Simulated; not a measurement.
# Where Se_Cd puts its levels in the gap of CdSe (P6_3mc)

Aim: at which Fermi levels does Se_Cd in CdSe (P6_3mc) change its charge? The model is a cell of 72 host atoms with 1 Cd taken out and 1 Se put in.

Method: place-levels on r2SCAN runs: charge-transition levels and formation energies with image-charge correction and potential alignment at the atomic sites; PAW set soft_1.

**1. Set-up**

The cell holds 72 atoms: 35 Cd and 37 Se. Cell: a = 13.023 Å, b = 13.023 Å, c = 14.159 Å, α = 90.0°, β = 90.0°, γ = 120.0°. It derives from CdSe (space group P6_3mc). Nearest the centre at fractional (0.444, 0.556, 0.500): Se37 at 0.00 Å, Se12 at 2.66 Å, Se44 at 2.66 Å, Se36 at 2.66 Å, Se39 at 2.66 Å, Cd14 at 4.34 Å, Cd46 at 4.34 Å, Cd10 at 4.34 Å.

Coordinates:

```xyz
72
Lattice="13.0227 0.0000 0.0000 -6.5113 11.2780 0.0000 0.0000 0.0000 14.1593" Properties=species:S:1:pos:R:3 pbc="T T T"
Cd    0.0000    2.5062    0.0004
Cd    2.1704    1.2531    3.5402
Se    0.0000    2.5062    2.6615
Se    2.1704    1.2531    6.2014
Cd    0.0000    2.5062    7.0801
Cd    2.1704    1.2531   10.6199
Se    0.0000    2.5062    9.7412
Se    2.1704    1.2531   13.2810
Cd   -2.1704    6.2655    0.0004
Cd    0.0000    5.0124    3.5402
Se   -2.1704    6.2655    2.6615
Se    0.0000    5.0124    6.2014
Cd   -2.1704    6.2655    7.0801
Cd    0.0000    5.0124   10.6199
Se   -2.1704    6.2655    9.7412
Se    0.0000    5.0124   13.2810
Cd   -4.3409   10.0249    0.0004
Cd   -2.1704    8.7718    3.5402
Se   -4.3409   10.0249    2.6615
Se   -2.1704    8.7718    6.2014
Cd   -4.3409   10.0249    7.0801
Cd   -2.1704    8.7718   10.6199
Se   -4.3409   10.0249    9.7412
Se   -2.1704    8.7718   13.2810
Cd    4.3409    2.5062    0.0004
Cd    6.5113    1.2531    3.5402
Se    4.3409    2.5062    2.6615
Se    6.5113    1.2531    6.2014
Cd    4.3409    2.5062    7.0801
Cd    6.5113    1.2531   10.6199
Se    4.3409    2.5062    9.7412
Se    6.5113    1.2531   13.2810
Cd    2.1704    6.2655    0.0004
Cd    4.3409    5.0124    3.5402
Se    2.1704    6.2655    2.6615
Se    4.3409    5.0124    6.2014
Se    2.1704    6.2655    7.0801
Cd    4.3409    5.0124   10.6199
Se    2.1704    6.2655    9.7412
Se    4.3409    5.0124   13.2810
Cd    0.0000   10.0249    0.0004
Cd    2.1704    8.7718    3.5402
Se    0.0000   10.0249    2.6615
Se    2.1704    8.7718    6.2014
Cd    0.0000   10.0249    7.0801
Cd    2.1704    8.7718   10.6199
Se    0.0000   10.0249    9.7412
Se    2.1704    8.7718   13.2810
Cd    8.6818    2.5062    0.0004
Cd   10.8522    1.2531    3.5402
Se    8.6818    2.5062    2.6615
Se   10.8522    1.2531    6.2014
Cd    8.6818    2.5062    7.0801
Cd   10.8522    1.2531   10.6199
Se    8.6818    2.5062    9.7412
Se   10.8522    1.2531   13.2810
Cd    6.5113    6.2655    0.0004
Cd    8.6818    5.0124    3.5402
Se    6.5113    6.2655    2.6615
Se    8.6818    5.0124    6.2014
Cd    6.5113    6.2655    7.0801
Cd    8.6818    5.0124   10.6199
Se    6.5113    6.2655    9.7412
Se    8.6818    5.0124   13.2810
Cd    4.3409   10.0249    0.0004
Cd    6.5113    8.7718    3.5402
Se    4.3409   10.0249    2.6615
Se    6.5113    8.7718    6.2014
Cd    4.3409   10.0249    7.0801
Cd    6.5113    8.7718   10.6199
Se    4.3409   10.0249    9.7412
Se    6.5113    8.7718   13.2810
```

The host's dielectric constants go in as inputs: (8.02, 8.02, 8.09) for the electrons alone, (11.43, 11.43, 12.09) with the ions, computed on the host (DFPT, PBEsol, on the r2SCAN cell), and a cell off the functional's own equilibrium shifts the ionic part.

The cell's shortest repeat is 13.0 Å.

**2. The runs of each charge state**

Levels follow from differences of total energies between charge states, each relaxed by itself.

Each atom starts 0.05 Å or so off its site in a random direction: a symmetric start keeps its symmetry, and would miss off-centre moves and Jahn–Teller distortions. Forces are taken at one point at (¼, ¼, ¼). The cell holds 2 electrons more than the neutral one, with a uniform background that keeps it neutral on the whole.

The sampling was tested on the host first: at the k-points planned (1x1x1 shifted 0.25 0.25 0.25) its energy lies -0.014 eV an atom from the dense-mesh value, under the bound of 0.02 eV set for this test; that bounds the host's error, not the defect's.

One of the inputs; charge, spin and start change from state to state.

qm2.relax/input.yaml

```yaml
crystal:
  lattice:
    - [4.34089839, 0.0, 0.0]
    - [-2.17044919, 3.75932828, 0.0]
    - [0.0, 0.0, 7.07966347]
  atoms:
    - { symbol: Cd, position: [0.33333333, 0.66666667, 5.722e-05] }
    - { symbol: Cd, position: [0.66666667, 0.33333333, 0.50005722] }
    - { symbol: Se, position: [0.33333333, 0.66666667, 0.37594278] }
    - { symbol: Se, position: [0.66666667, 0.33333333, 0.87594278] }
  supercell: [3, 3, 2]
  defects: [{ substitution: { at: 36, symbol: Se } }]
total_charge: -2
basis:
  ecutwfc: 500
  xc_grid: 2
hamiltonian:
  xc: r2scan
  pseudopotentials: { kind: paw, paw: { folder: soft_1 } }
kpoints:
  mp_grid: { grid: [1, 1, 1], shift: [0.25, 0.25, 0.25] }
scf:
  occupations: { method: fixed }
  max_iter: 100
output:
  forces: true
  charged_corrections:
    epsilon: [8.02, 8.02, 8.09]
    static_epsilon: [11.43, 11.43, 12.09]
relax:
  f_tol: 0.02
  max_steps: 80
  random_displacement: { amplitude: 0.05, seed: 1964 }
checkpoint:
  write: "../qm2.relax.run"
  compress: false
  write_wavefunctions: true
  write_every: 100000
```

Run with:

```console
$ dft run input.yaml --threads 32 --pin off --max-ram 56524MiB --backend cuda --events-out ev --progress --plain --runs-dir out --max-vram 78GiB
```

The relaxed structure is kept and the sampling changed to a 2×2×2 shifted mesh.

The run of this state that the levels use, under r2SCAN:

qm2.point/input.yaml

```yaml
crystal:
  checkpoint: "../qm2.relax.run"
  host: checkpoint
total_charge: -2
basis:
  ecutwfc: 500
  xc_grid: 2
hamiltonian:
  xc: r2scan
  pseudopotentials: { kind: paw, paw: { folder: soft_1 } }
kpoints:
  mp_grid: { grid: [2, 2, 2], shift: [0.5, 0.5, 0.5] }
scf:
  occupations: { method: fermi_dirac, width: 0.01 }
  max_iter: 100
output:
  forces: true
  eigenvalues: true
  charged_corrections:
    epsilon: [8.02, 8.02, 8.09]
    static_epsilon: [11.43, 11.43, 12.09]
    defect_position: [0.444444, 0.555556, 0.500029]
  eigenstates: { localisation: true }
  populations: true
  band_densities: [{ bands: [v1, v1] }, { bands: [c1, c1] }]
  write_density: true
  write_potential: true
  volumetric_format: npy
checkpoint:
  read: "../qm2.relax.run"
  write: "../qm2.point.run"
  compress: false
  write_wavefunctions: false
  write_every: 100000
```

Relaxations under r2SCAN at one point at (¼, ¼, ¼); times on 1 × NVIDIA GB200 with 32 threads of Arm Neoverse V2, shared host:

```
charge  moment (μB)  occupations    outcome  steps  largest displacement against the far atoms (Å)  time
    −2            0        fixed  converged     18                                            1.88  27 s
    −1            1        fixed  converged     28                                            1.24  76 s
     0            0        fixed  converged      8                                            0.93  16 s
    +1            1        fixed  converged     15                                            0.48  51 s
    +2            0        fixed  converged      8                                            0.16  17 s
```

Single points under r2SCAN at a 2×2×2 shifted mesh; times on 1 × NVIDIA GB200 with 32 threads of Arm Neoverse V2, shared host:

```
charge  moment (μB)  occupations    outcome  time
    −2            0  fermi-dirac  converged  12 s
    −1            1  fermi-dirac  converged  26 s
     0            0  fermi-dirac  converged  12 s
    +1            1  fermi-dirac  converged  27 s
    +2            0  fermi-dirac  converged  13 s
```

Distances (Å) from Se37 to the nearest atoms after relaxation with r2SCAN:

```
charge  moment (μB)       1.       2.       3.       4.       5.       6.
    −2            0  Se 2.48  Cd 2.70  Cd 2.86  Se 3.06  Cd 3.36  Se 3.67
    −1            1  Se 2.52  Se 2.65  Se 3.15  Cd 3.21  Se 3.49  Cd 3.58
     0            0  Se 2.56  Se 2.59  Se 2.61  Se 3.48  Cd 3.70  Cd 3.71
    +1            1  Se 2.52  Se 2.52  Se 2.71  Se 3.12  Se 3.94  Cd 4.02
    +2            0  Se 2.53  Se 2.53  Se 2.62  Se 2.72  Cd 4.38  Cd 4.39
```

**3. Levels against the band edges, r2SCAN**

A charged cell interacts with its images and the background, and its potential has another zero than the host's. place-levels removes the first by a point-charge model, screened by the static dielectric constant since the ions have relaxed around the charge, and the second by comparing potentials at atoms far from the defect.

The host is a run of the defect-free crystal in the same cutoffs, grids and k-points, so that basis and sampling errors cancel in part in the differences. The host is run in a cell of 4 atoms on a matching mesh. Its band edges are searched through the zone by a band path, so the gap is smaller than, or equal to, that on the mesh. Chemical potentials are energies per atom of Cd (hcp) and Se (trigonal (grey) selenium), run with the same functional and cutoff.

levels.point.yaml

```yaml
host:
  run: host.point.run
states: [qm2.point.run, qm1_M1.point.run, q0.point.run, qp1_M1.point.run, qp2.point.run]
geometry_from:
  qm2.point.run: qm2.relax.run
  qm1_M1.point.run: qm1_M1.relax.run
  q0.point.run: q0.relax.run
  qp1_M1.point.run: qp1_M1.relax.run
  qp2.point.run: qp2.relax.run
  host.point.run: host.relax.run
chemical_potentials:
  Cd:
    energy: -8268.253598
    dataset: "<sha256 of the dataset>"
  Se:
    energy: -5478.140172
    dataset: "<sha256 of the dataset>"
epsilon: [8.02, 8.02, 8.09]
static_epsilon: [11.43, 11.43, 12.09]
vertical:
  - { from: qm2.point.run, to: qm2.point_neutral.run }
  - { from: qm1_M1.point.run, to: qm1_M1.point_neutral.run }
  - { from: qp1_M1.point.run, to: qp1_M1.point_neutral.run }
  - { from: qp2.point.run, to: qp2.point_neutral.run }
```

Run with:

```console
$ dft place-levels levels.point.yaml -- --threads 32 --pin off --max-ram 56524MiB --backend cuda --max-vram 78GiB
```

Numbers of over 12 decimals in the logs are rounded to 6 here.

Output:

```text
[... repeated set-up lines and file paths are left out, and long positions are rounded to six places ...]
(+2/+1) 0.015 eV beneath the valence edge, in the valence band
(+1/0) 0.217 eV above the valence edge, 0.881 eV under the conduction edge
(0/-1) 1.398 eV above the valence edge, in the conduction band; not on the lower envelope
(-1/-2) 1.339 eV above the valence edge, in the conduction band; not on the lower envelope
(0/-2) 1.368 eV above the valence edge, in the conduction band: charges between them are lowest nowhere
formation energy of charge +2: +2.828 eV with the Fermi level at the valence edge
formation energy of charge +1: +2.813 eV with the Fermi level at the valence edge
formation energy of charge 0: +3.030 eV with the Fermi level at the valence edge
formation energy of charge -1: +4.427 eV with the Fermi level at the valence edge
formation energy of charge -2: +5.767 eV with the Fermi level at the valence edge
vertical -2 to 0: no energy, since no alignment is typed
  the change from vertical[0].from (qm2.point.run) to vertical[0].to (qm2.point_neutral.run): by its potential at epsilon [8.02, 8.02, 8.09] it stands at 0.544 0.796 0.452, with an rms radius of about 3.5 Å (1.7 2.4 2.0 Å across the planes of the cell's [...]
vertical -1 to 0: no energy, since no alignment is typed
  the change from vertical[1].from (qm1_M1.point.run) to vertical[1].to (qm1_M1.point_neutral.run): by its potential at epsilon [8.02, 8.02, 8.09] it stands at 0.427 0.484 0.504, with an rms radius of about 2.2 Å (1.4 0.0 1.7 Å across the planes of the cell's [...]
vertical +1 to 0: no energy, since no alignment is typed
  the change from vertical[2].from (qp1_M1.point.run) to vertical[2].to (qp1_M1.point_neutral.run): by its potential at epsilon [8.02, 8.02, 8.09] it stands at 0.457 0.543 0.549, with an rms radius of about 1.7 Å (0.0 0.0 1.7 Å across the planes of the cell's [...]
vertical +2 to 0: no energy, since no alignment is typed
  the change from vertical[3].from (qp2.point.run) to vertical[3].to (qp2.point_neutral.run): by its potential at epsilon [8.02, 8.02, 8.09] it stands at 0.478 0.522 0.481, with an rms radius of about 2.5 Å (1.4 1.4 1.5 Å across the planes of the cell's [...]
  edges by r2scan, gap 1.097 eV; the host is sampled to repeats of 26.05 Å
  the defect's cells are sampled to repeats of 26.05 Å, like sampling
  charge +2: -492145.1639 eV with its correction of +0.454 eV, at epsilon [11.43, 11.43, 12.09], aligned at sites: -0.0485 eV, mean over 33 atomic sites at or beyond 6.51 Å from the defect at [0.4444, 0.5556, 0.5000], with +0.000000 for the charge's moments [...]
  charge +1: -492138.5499 eV with its correction of +0.086 eV, at epsilon [11.43, 11.43, 12.09], aligned at sites: -0.0520 eV, mean over 33 atomic sites at or beyond 6.51 Å from the defect at [0.4444, 0.5556, 0.5000], with -0.006142 for the charge's moments [...]
  charge 0: +0.013 eV for its dipole among its images, +0.000 omitted
  charge -1: -492123.6776 eV with its correction of +0.198 eV, at epsilon [11.43, 11.43, 12.09], aligned at sites: -0.0598 eV, mean over 33 atomic sites at or beyond 6.51 Å from the defect at [0.4444, 0.5556, 0.5000], with +0.001424 for the charge's moments [...]
  charge -2: -492115.7097 eV with its correction of +0.640 eV, at epsilon [11.43, 11.43, 12.09], aligned at sites: -0.0445 eV, mean over 33 atomic sites at or beyond 6.51 Å from the defect at [0.4444, 0.5556, 0.5000], with +0.000000 for the charge's moments [...]
  of states[4] (qp2.point.run): it parts from the run that its charge is read beside by 2 carriers, of which the mean alone is read, by its potential at epsilon [8.02, 8.02, 8.09], taken for that of held ions (one typed too small widens it): that is narrow, [...]
  of states[3] (qp1_M1.point.run): stability_check_not_made
  of states[2] (q0.point.run): its displacements don't fall off away from the defect: farther atoms stand 0.028 Å off the host's places. If it and the host are
```

Elapsed: 0.57 s, on 32 threads of Arm Neoverse V2, shared host.

Under r2SCAN the gap is 1.10 eV, (+2/+1) -0.01 (outside the gap), (+1/0) 0.22, (0/−1) 1.40 (outside the gap), (−1/−2) 1.34 (outside the gap) eV.

Levels between the charges placed, in eV above the valence top:

```
        gap (eV)  (+2/+1)  (+1/0)  (0/−1)  (−1/−2)
r2SCAN      1.10    -0.01    0.22    1.40     1.34
```

Corrections by state:

```
charge  moment (μB)  image terms and alignment (eV)  band filling (eV)                                  ε used  over the lowest of its charge, as the program ranks them, band filling apart (eV)
    +2          0.0                           0.454                  -  principal values (11.43, 11.43, 12.09)                                                                              0.000
    +1          1.0                           0.086                  -  principal values (11.43, 11.43, 12.09)                                                                              0.000
     0          0.0                           0.013                  -                                       -                                                                              0.000
    −1          1.0                           0.198                  -  principal values (11.43, 11.43, 12.09)                                                                              0.000
    −2          0.0                           0.640                  -  principal values (11.43, 11.43, 12.09)                                                                              0.000
```

The charged structures listed were also run neutral, and place-levels reads from each pair, by the potential or the spins, how wide the charge is by which they differ; that can be the carrier of either run.

```
charge  rms radius (Å)  spread where it is widest against the cell (Å)  wide from (Å)  reading
    +2             2.5                                            1.43           1.95   narrow
    +1             1.7                                            1.73           2.45   narrow
    −1             2.2                                            1.44           1.95   narrow
    −2             3.5                                            2.35           1.95     wide
```

The neutral runs of these pairs need not share the spin of the lowest neutral state, and very wide values only mean spread over the cell.

From the program's caveats on the states, each cut to its opening words:

- charge +2: it parts from the run that its charge is read beside by 2 carriers, of which the mean alone is read, by its potential at epsilon [8.02, 8.02, 8.09], taken for [...]
- charge +1 (1 μB), −1 (1 μB): flagged: stability check not made
- charge 0: its displacements don't fall off away from the defect: farther atoms stand 0.028 Å off the host's places
- charge −1 (1 μB): its displacements don't fall off away from the defect: farther atoms stand 0.034 Å off the host's places
- charge −2: it parts from the run at its places by a charge that spreads by about 2.4 Å along one vector (2 Å or more is wide), by its potential at epsilon [8.02, 8.02, [...]
- charge −2: its displacements don't fall off away from the defect: farther atoms stand 0.058 Å off the host's places

The host's formation energy from the elements is -0.759 eV per atom; it sets how far the chemical potentials can move.

Limit set by the element alone; other compounds of these elements are not counted. Chemical potentials from the elements' reference states: Cd 0.00 eV, Se -1.52 eV. Formation energy by charge state (Cd-rich; gap 1.10 eV):

```
charge  at valence top (eV)  at conduction bottom (eV)  correction included (eV)
    +2                 4.35                       6.54                      0.45
    +1                 4.33                       5.43                      0.09
     0                 4.55                       4.55                      0.01
    −1                 5.95                       4.85                      0.20
    −2                 7.29                       5.09                      0.64
```

```
Fermi level (eV)  lowest formation energy (eV)
            0.00                          4.33
            0.10                          4.43
            0.20                          4.53
            0.30                          4.55
            0.40                          4.55
            0.50                          4.55
            0.60                          4.55
            0.70                          4.55
            0.80                          4.55
            0.90                          4.55
            1.00                          4.55
            1.10                          4.55
```

Limit set by the element alone; other compounds of these elements are not counted. Chemical potentials from the elements' reference states: Se 0.00 eV, Cd -1.52 eV. Formation energies (Se-rich), with the Fermi level at the valence top and at the conduction bottom (gap 1.10 eV):

```
charge  at valence top (eV)  at conduction bottom (eV)  correction included (eV)
    +2                 1.31                       3.50                      0.45
    +1                 1.29                       2.39                      0.09
     0                 1.51                       1.51                      0.01
    −1                 2.91                       1.81                      0.20
    −2                 4.25                       2.05                      0.64
```

```csv
Fermi level (eV),lowest formation energy (eV)
0.00,1.29
0.10,1.39
0.20,1.49
0.30,1.51
0.40,1.51
0.50,1.51
0.60,1.51
0.70,1.51
0.80,1.51
0.90,1.51
1.00,1.51
1.10,1.51
```

[end of part 1 of 2]

[Logs are printed without paths, hosts, clocks, repeated set-up lines and the standing remarks that a program may print on its own settings, such as how far it seeks lower states.]

[Hosts, paths, dates, database ids (printed as entryN), source tags and the programs' standing remarks are cut or masked in the printed files.]

[Where a table of states has a column of steps, it counts the stored structures, which are thinned; the runs took as many ionic steps or more.]

[A defect's name tells the site on which it was built; relaxed atoms can leave that site.]

[For some hosts the program warned that the k-mesh of the response run may be too coarse for force constants and the static dielectric constant; such warnings are not shown here.]
